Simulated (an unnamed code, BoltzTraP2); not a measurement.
# Ga2O3: deformation potentials from strained cells

Aim: how do the band edges of Ga2O3 move and split under small strains?

Program: the unnamed code. Level of theory: DFT PBEsol, scalar-relativistic, plane waves, PAW. Results are calculated unless marked as measured.

The experiments to compare with:

“Theoretical and experimental investigation of optical absorption anisotropy in beta-Ga2O3” (2015, arxiv:1511.02601) reports for Ga2O3, monoclinic beta, by polarised optical absorption, Tauc extrapolation (nominally undoped (-201) EFG wafer, 0.65 mm thick, 300 K): band gap (optical absorption edge, E parallel to [102]) 4.52 eV [Absorption onset of a 0.65 mm thick n-type (-201) wafer, a different sample from the E||c …].

“Cd acceptors in Ga2O3, an atomistic view” (2019, arxiv:1908.09569) quotes from earlier work for Ga2O3, beta, monoclinic (bulk crystal): effective mass (electron, conduction band minimum at Gamma) 0.28 m_e [literature value quoted in passing in the theory part; direction and method not stated].

Report form: the programs' logs are mostly left out.

## Step 1: Set-up

The structure is monoclinic, space group C2/m (No. 12). The conventional cell has a = 12.214 Å, b = 3.037 Å, c = 5.798 Å, α = 90.00°, β = 103.83°, γ = 90.00°. Ga has 4 O at 1.83 to 1.86 Å nearest. Nearest to Ga lie 6 O at 1.94 to 2.07 Å. Nearest to O lie 3 Ga at 1.83 to 1.94 Å. O has 4 Ga at 1.86 to 2.07 Å nearest. Nearest to O lie 3 Ga at 1.83 to 1.94 Å. Farther neighbours and most contacts between anions are not listed.

## Step 2: Run at the given cell

The cell keeps its given size, so that the results do not carry the functional's error in volume. The ions relax in it.

input.yaml reads:

```yaml
crystal:
  lattice:
    - [6.107, -1.51855, 0.0]
    - [6.107, 1.51855, 0.0]
    - [-1.385989, 0.0, 5.630009]
  atoms:
    - { symbol: Ga, position: [0.0905, 0.0905, 0.7946] }
    - { symbol: Ga, position: [0.9095, 0.9095, 0.2054] }
    - { symbol: Ga, position: [0.65866, 0.65866, 0.31402] }
    - { symbol: Ga, position: [0.34134, 0.34134, 0.68598] }
    - { symbol: O, position: [0.1645, 0.1645, 0.1098] }
    - { symbol: O, position: [0.8355, 0.8355, 0.8902] }
    - { symbol: O, position: [0.1733, 0.1733, 0.5632] }
    - { symbol: O, position: [0.8267, 0.8267, 0.4368] }
    - { symbol: O, position: [0.4959, 0.4959, 0.2566] }
    - { symbol: O, position: [0.5041, 0.5041, 0.7434] }
kpoints:
  mp_grid: { grid: [10, 10, 6] }
hamiltonian:
  xc: pbesol
scf:
  occupations: { method: gaussian, width: 0.02 }
output:
  forces: true
  stress: true
  eigenvalues: true
  populations: true
  write_density: true
  write_potential: true
  elf: true
  volumetric_format: npy
relax:
  adjacent_minimum: "off"
  f_tol: 0.001
  max_steps: 60
```

Started as:

```console
$ dft run input.yaml --threads 4 --pin off --max-ram 16384MiB --backend cpu --events-out ev --progress --plain --runs-dir out
```

It took 1.7 min on 4 threads of Arm Neoverse V1, shared host; peak memory 0.95 GiB; 6.8 min of CPU time.

Step by step:

```csv
step,energy less that of the first step (eV),largest force component (eV/Å)
1,0.0000,0.1174
2,-0.0026,0.0731
3,-0.0038,0.0226
4,-0.0039,0.0098
5,-0.0040,0.0113
6,-0.0040,0.0009
7,-0.0040,0.0009
```

Forces are held to the 4 operations that the run works with; a distortion that breaks them can't arise in this run.

The atoms that moved most (Å):

```csv
atom,dx,dy,dz,length
O5,0.027,0.000,-0.001,0.027
O6,-0.027,0.000,0.001,0.027
O10,-0.006,0.000,0.008,0.010
O9,0.006,0.000,-0.008,0.010
O7,-0.004,0.000,-0.009,0.009
O8,0.004,0.000,0.009,0.009
Ga1,0.006,0.000,0.006,0.008
Ga2,-0.006,0.000,-0.006,0.008
```

Numbers from this step:

```
free energy                         : -18341.8202 eV
pressure                            : 1.915 GPa
energy per atom                     : -1834.1820 eV
volume per atom                     : 10.44 Å³/atom
VBM k                               : 0.4, -0.5, -0.5
CBM k                               : 0, 0, 0
gap on the ground-state mesh        : 2.306 eV
direct gap on the ground-state mesh : 2.331 eV
```

The relaxation ends 0.4 meV an atom lower, with a largest force component of 9.3e-4 eV/Å.

## Step 3: Curvature at the band edges

Central differences along 13 directions give the curvature at each extremum. Two step lengths are used, which the caption names.

input.yaml reads:

```yaml
crystal:
  lattice:
    - [6.107, -1.51855, 0.0]
    - [6.107, 1.51855, 0.0]
    - [-1.385989, 0.0, 5.630009]
  atoms:
    - { symbol: Ga, position: [0.0910826323, 0.0910826323, 0.795580309] }
    - { symbol: Ga, position: [0.9089173677, 0.9089173677, 0.204419691] }
    - { symbol: Ga, position: [0.6588755172, 0.6588755172, 0.3142034553] }
    - { symbol: Ga, position: [0.3411244828, 0.3411244828, 0.6857965447] }
    - { symbol: O, position: [0.1666836196, 0.1666836196, 0.1096435699] }
    - { symbol: O, position: [0.8333163804, 0.8333163804, 0.8903564301] }
    - { symbol: O, position: [0.1728286643, 0.1728286643, 0.5616547945] }
    - { symbol: O, position: [0.8271713357, 0.8271713357, 0.4383452055] }
    - { symbol: O, position: [0.4962133323, 0.4962133323, 0.2550998777] }
    - { symbol: O, position: [0.5037866677, 0.5037866677, 0.7449001223] }
kpoints:
  mp_grid: { grid: [10, 10, 6] }
hamiltonian:
  xc: pbesol
scf:
  occupations: { method: gaussian, width: 0.01 }
  n_extra_bands: 16
output:
  eigenvalues: true
  eigenstates:
    kpoints:
      - [0.0, 0.0, 0.0]
      - [0.007775674, 0.007775674, -0.001764696]
      - [-0.001933478, 0.001933478, 0.0]
      - [0.0, 0.0, 0.00716835]
      - [0.004131056, 0.006865407, -0.001247829]
      - [0.006865407, 0.004131056, -0.001247829]
      - [0.005498232, 0.005498232, 0.00382096]
      - [0.005498232, 0.005498232, -0.006316617]
      [... 151 more points cut here ...]
checkpoint:
  read: start.run
  write: ck
  compress: false
  write_wavefunctions: false
  write_every: 100000
```

Run time: 23 s. Hardware: 4 threads; peak memory 0.96 GiB; 92 s of CPU time.

Numbers from this step:

```yaml
free_energy: -18341.8203 eV
gap: 2.303 eV
least_direct_gap_at_the_extrema: 2.331 eV
```

Principal masses from central differences at 0.008 and 0.03 1/Å; none where several bands meet, where no mass tensor could be fitted or where the gap at the point is too small for a parabola. Band extrema:

```csv
band,point,k1,k2,k3,valleys in the zone,degeneracy,E - E_VBM (eV),direct gap there (eV),m1 (m_e),m2 (m_e),m3 (m_e),DOS mass of one valley (m_e),conductivity mass (m_e),non-parabolicity (1/eV)
conduction,Γ,0,0,0,1,1,2.303,2.331,0.224,0.233,0.245,0.234,0.233,-
valence,"(-0.55,-0.45,0.5)",0.4492,-0.4477,0.4989,2,1,0,5.418,2.96,3.12,4.24,3.4,3.36,-
valence,Γ,0,0,0,1,1,-0.0283,2.331,-,-,-,-,-,-
```

The refined gap is 2.303 eV, 4 meV under the value on the ground-state mesh, which misses an extremum.

## Step 4: Strained cell: uniform, +0.5 %

Uniform scaling of the cell gives the volume potentials and the stiffness against it.

The cell differs from the one that the last finished run ended in (a 6.293 → 6.324 Å, b 6.293 → 6.324 Å, c 5.798 → 5.827 Å).

input.yaml reads:

```yaml
crystal:
  lattice:
    - [6.137535, -1.52614275, 0.0]
    - [6.137535, 1.52614275, 0.0]
    - [-1.392918945, 0.0, 5.658159045]
  atoms:
    - { symbol: Ga, position: [0.0910826323, 0.0910826323, 0.795580309] }
    - { symbol: Ga, position: [0.9089173677, 0.9089173677, 0.204419691] }
    - { symbol: Ga, position: [0.6588755172, 0.6588755172, 0.3142034553] }
    - { symbol: Ga, position: [0.3411244828, 0.3411244828, 0.6857965447] }
    - { symbol: O, position: [0.1666836196, 0.1666836196, 0.1096435699] }
    - { symbol: O, position: [0.8333163804, 0.8333163804, 0.8903564301] }
    - { symbol: O, position: [0.1728286643, 0.1728286643, 0.5616547945] }
    - { symbol: O, position: [0.8271713357, 0.8271713357, 0.4383452055] }
    - { symbol: O, position: [0.4962133323, 0.4962133323, 0.2550998777] }
    - { symbol: O, position: [0.5037866677, 0.5037866677, 0.7449001223] }
kpoints:
  mp_grid: { grid: [8, 8, 4] }
hamiltonian:
  xc: pbesol
scf:
  occupations: { method: gaussian, width: 0.01 }
  n_extra_bands: 10
output:
  forces: true
  stress: true
  eigenvalues: true
  eigenstates:
    kpoints:
      - [0.0, 0.0, 0.0]
      - [-0.449170757, 0.447741947, -0.498911295]
      - [0.447741947, -0.449170757, -0.498911295]
  write_potential: true
  volumetric_format: npy
relax:
  adjacent_minimum: "off"
  f_tol: 0.002
  max_steps: 30
```

The job ended after 39 s (4 threads; peak memory 0.67 GiB; 2.5 min of CPU time).

Relaxation path:

```csv
step,energy less that of the first step (eV),largest force component (eV/Å)
1,0.0000,0.0806
2,-0.0016,0.0397
3,-0.0021,0.0188
4,-0.0021,0.0084
5,-0.0021,0.0019
6,-0.0021,0.0019
```

The run keeps the 4 symmetry operations that it works with, so distortions that break them were not tested.

The atoms that moved most (Å):

```csv
atom,dx,dy,dz,length
O6,0.022,0.000,-0.002,0.022
O5,-0.022,0.000,0.002,0.022
O8,-0.004,0.000,-0.007,0.008
O7,0.004,0.000,0.007,0.008
O10,0.004,0.000,-0.005,0.007
O9,-0.004,0.000,0.005,0.007
```

Final coordinates:

```cif
data_structure
_symmetry_space_group_name_H-M 'P 1'
_symmetry_Int_Tables_number 1
_cell_length_a 6.3244
_cell_length_b 6.3244
_cell_length_c 5.8271
_cell_angle_alpha 103.414
_cell_angle_beta 103.414
_cell_angle_gamma 27.928
_cell_volume 106.00
loop_
_atom_site_label
_atom_site_type_symbol
_atom_site_fract_x
_atom_site_fract_y
_atom_site_fract_z
_atom_site_occupancy
Ga1 Ga 0.09075 0.09075 0.79544 1
Ga2 Ga 0.90925 0.90925 0.20456 1
Ga3 Ga 0.65861 0.65861 0.31455 1
Ga4 Ga 0.34139 0.34139 0.68545 1
O5 O 0.16495 0.16495 0.10991 1
O6 O 0.83505 0.83505 0.89009 1
O7 O 0.17325 0.17325 0.56288 1
O8 O 0.82675 0.82675 0.43712 1
O9 O 0.49596 0.49596 0.25601 1
O10 O 0.50404 0.50404 0.74399 1
```

From the run's Fermi level; bands 1 to 44 are filled. Levels at the listed points:

```csv
k1,k2,k3,band 42 (eV),band 43 (eV),band 44 (eV),band 45 (eV),band 46 (eV),band 47 (eV)
0,0,0,-1.576,-1.389,-1.119,1.099,4.412,5.444
-0.4492,0.4477,-0.4989,-1.705,-1.635,-1.09,4.204,4.296,5.172
0.4477,-0.4492,-0.4989,-1.705,-1.635,-1.09,4.204,4.296,5.172
```

The pressure is -0.67 GPa.

From the first step to the last the energy fell by 0.002 eV, and the largest move was 0.022 Å (O6 and 1 other atom alike).

## Step 5: Strained cell: uniform, -0.5 %

The opposite sign, so that central differences cancel the even orders.

The cell differs from the one that the last finished run ended in (a 6.324 → 6.262 Å, b 6.324 → 6.262 Å, c 5.827 → 5.769 Å).

Changes to input.yaml since step 4:

```diff
@@ -2,5 +2,5 @@
   lattice:
-    - [6.137535, -1.52614275, 0.0]
-    - [6.137535, 1.52614275, 0.0]
-    - [-1.392918945, 0.0, 5.658159045]
+    - [6.076465, -1.51095725, 0.0]
+    - [6.076465, 1.51095725, 0.0]
+    - [-1.379059055, 0.0, 5.601858955]
   atoms:
```

Elapsed: 38 s, on 4 threads; peak memory 0.65 GiB; 2.5 min of CPU time.

Step by step:

```csv
step,energy less that of the first step (eV),largest force component (eV/Å)
1,0.0000,0.0839
2,-0.0016,0.0410
3,-0.0022,0.0199
4,-0.0023,0.0079
5,-0.0023,0.0025
6,-0.0023,0.0004
```

The run keeps the 4 symmetry operations that it works with, so distortions that break them were not tested.

The atoms that moved most (Å):

```csv
atom,dx,dy,dz,length
O6,-0.022,0.000,0.001,0.022
O5,0.022,0.000,-0.001,0.022
O8,0.004,0.000,0.007,0.008
O7,-0.004,0.000,-0.007,0.008
O10,-0.004,0.000,0.006,0.007
O9,0.004,0.000,-0.006,0.007
```

The relaxed structure:

```xyz
10
Lattice="6.0765 -1.5110 0.0000 6.0765 1.5110 0.0000 -1.3791 0.0000 5.6019" Properties=species:S:1:pos:R:3 pbc="T T T"
Ga    0.0137    0.0000    4.4579
Ga   10.7602    0.0000    1.1439
Ga    7.5777    0.0000    1.7583
Ga    3.1962    0.0000    3.8436
O     1.8962    0.0000    0.6130
O     8.8777    0.0000    4.9888
O     1.3220    0.0000    3.1393
O     9.4518    0.0000    2.4626
O     5.6828    0.0000    1.4234
O     5.0910    0.0000    4.1784
```

From the run's Fermi level; bands 1 to 44 are filled. Levels at the listed points:

```csv
k1,k2,k3,band 42 (eV),band 43 (eV),band 44 (eV),band 45 (eV),band 46 (eV),band 47 (eV)
0,0,0,-1.718,-1.507,-1.232,1.213,4.471,5.473
-0.4492,0.4477,-0.4989,-1.812,-1.757,-1.205,4.335,4.366,5.333
0.4477,-0.4492,-0.4989,-1.812,-1.757,-1.205,4.335,4.366,5.333
```

The pressure is 4.67 GPa.

From the first step to the last the energy fell by 0.002 eV, and the largest move was 0.022 Å (O6 and 1 other atom alike).

## Step 6: Strained cell: along x, +0.5 %

A stretch along x gives the potentials and stresses for that axis.

The cell differs from the one that the last finished run ended in (a 6.262 → 6.323 Å, b 6.262 → 6.323 Å, c 5.769 → 5.800 Å).

Changes to input.yaml since step 5:

```diff
@@ -2,5 +2,5 @@
   lattice:
-    - [6.076465, -1.51095725, 0.0]
-    - [6.076465, 1.51095725, 0.0]
-    - [-1.379059055, 0.0, 5.601858955]
+    - [6.137535, -1.51855, 0.0]
+    - [6.137535, 1.51855, 0.0]
+    - [-1.392918945, 0.0, 5.630009]
   atoms:
```

Wall time 36 s (4 threads); peak memory 0.66 GiB.

Relaxation path:

```csv
step,energy less that of the first step (eV),largest force component (eV/Å)
1,0.0000,0.0590
2,-0.0005,0.0241
3,-0.0007,0.0075
4,-0.0007,0.0068
5,-0.0007,0.0009
```

Forces are held to the 4 operations that the run works with; a distortion that breaks them can't arise in this run.

Final coordinates:

```
Ga O
1.0
     6.13753   -1.51855    0.00000
     6.13753    1.51855    0.00000
    -1.39292    0.00000    5.63001
Ga O
4 6
Direct
  0.09066 0.09066 0.79469
  0.90934 0.90934 0.20531
  0.65878 0.65878 0.31416
  0.34122 0.34122 0.68584
  0.16587 0.16587 0.10923
  0.83413 0.83413 0.89077
  0.17312 0.17312 0.56229
  0.82688 0.82688 0.43771
  0.49644 0.49644 0.25593
  0.50356 0.50356 0.74407
```

From the run's Fermi level; bands 1 to 44 are filled. Levels at the listed points:

```csv
k1,k2,k3,band 42 (eV),band 43 (eV),band 44 (eV),band 45 (eV),band 46 (eV),band 47 (eV)
0,0,0,-1.625,-1.429,-1.155,1.136,4.425,5.451
-0.4492,0.4477,-0.4989,-1.742,-1.686,-1.127,4.25,4.311,5.214
0.4477,-0.4492,-0.4989,-1.742,-1.686,-1.127,4.25,4.311,5.214
```

## Step 7: Strained cell: along x, -0.5 %

The cell differs from the one that the last finished run ended in (a 6.323 → 6.263 Å, b 6.323 → 6.263 Å, γ 27.8 → 28.1°; other edges change by under 0.2 %).

Changes to input.yaml since step 6:

```diff
@@ -2,5 +2,5 @@
   lattice:
-    - [6.137535, -1.51855, 0.0]
-    - [6.137535, 1.51855, 0.0]
-    - [-1.392918945, 0.0, 5.630009]
+    - [6.076465, -1.51855, 0.0]
+    - [6.076465, 1.51855, 0.0]
+    - [-1.379059055, 0.0, 5.630009]
   atoms:
```

It took 39 s on 4 threads; peak memory 0.66 GiB.

Step by step:

```csv
step,energy less that of the first step (eV),largest force component (eV/Å)
1,0.0000,0.0609
2,-0.0005,0.0257
3,-0.0007,0.0091
4,-0.0007,0.0097
5,-0.0007,0.0023
6,-0.0007,0.0003
```

Forces are held to the 4 operations that the run works with; a distortion that breaks them can't arise in this run.

The relaxed structure:

```xyz
10
Lattice="6.0765 -1.5186 0.0000 6.0765 1.5186 0.0000 -1.3791 0.0000 5.6300" Properties=species:S:1:pos:R:3 pbc="T T T"
Ga    0.0138    0.0000    4.4844
Ga   10.7600    0.0000    1.1456
Ga    7.5749    0.0000    1.7695
Ga    3.1990    0.0000    3.8605
O     1.8840    0.0000    0.6199
O     8.8899    0.0000    5.0101
O     1.3228    0.0000    3.1583
O     9.4510    0.0000    2.4717
O     5.6768    0.0000    1.4312
O     5.0970    0.0000    4.1988
```

From the run's Fermi level; bands 1 to 44 are filled. Levels at the listed points:

```csv
k1,k2,k3,band 42 (eV),band 43 (eV),band 44 (eV),band 45 (eV),band 46 (eV),band 47 (eV)
0,0,0,-1.668,-1.467,-1.195,1.175,4.458,5.465
-0.4492,0.4477,-0.4989,-1.775,-1.706,-1.167,4.291,4.35,5.289
0.4477,-0.4492,-0.4989,-1.775,-1.706,-1.167,4.291,4.35,5.289
```

## Step 8: Strained cell: along y, +0.5 %

A stretch along y gives the potentials and stresses for that axis.

Changes to input.yaml since step 7:

```diff
@@ -2,5 +2,5 @@
   lattice:
-    - [6.076465, -1.51855, 0.0]
-    - [6.076465, 1.51855, 0.0]
-    - [-1.379059055, 0.0, 5.630009]
+    - [6.107, -1.52614275, 0.0]
+    - [6.107, 1.52614275, 0.0]
+    - [-1.385989, 0.0, 5.630009]
   atoms:
```

Run time: 35 s. Hardware: 4 threads; peak memory 0.66 GiB.

From the run's Fermi level; bands 1 to 44 are filled. Levels at the listed points:

```csv
k1,k2,k3,band 42 (eV),band 43 (eV),band 44 (eV),band 45 (eV),band 46 (eV),band 47 (eV)
0,0,0,-1.626,-1.428,-1.147,1.138,4.453,5.407
-0.4492,0.4477,-0.4989,-1.745,-1.68,-1.129,4.243,4.319,5.229
0.4477,-0.4492,-0.4989,-1.745,-1.68,-1.129,4.243,4.319,5.229
```

## Step 9: Strained cell: along y, -0.5 %

The same strain reversed: the difference of the two runs gives the linear term.

Changes to input.yaml since step 8:

```diff
@@ -2,4 +2,4 @@
   lattice:
-    - [6.107, -1.52614275, 0.0]
-    - [6.107, 1.52614275, 0.0]
+    - [6.107, -1.51095725, 0.0]
+    - [6.107, 1.51095725, 0.0]
     - [-1.385989, 0.0, 5.630009]
```

Run time: 33 s. Hardware: 4 threads; peak memory 0.66 GiB.

[end of part 1 of 2]

[Launcher and loader lines and one remark on files are left out of these logs.]

[Logs are printed without paths, hosts, clocks, repeated set-up lines and the standing remarks that a program may print on its own settings, such as how far it seeks lower states.]

[Hosts, paths, dates, database ids (printed as entryN), source tags and the programs' standing remarks are cut or masked in the printed files.]
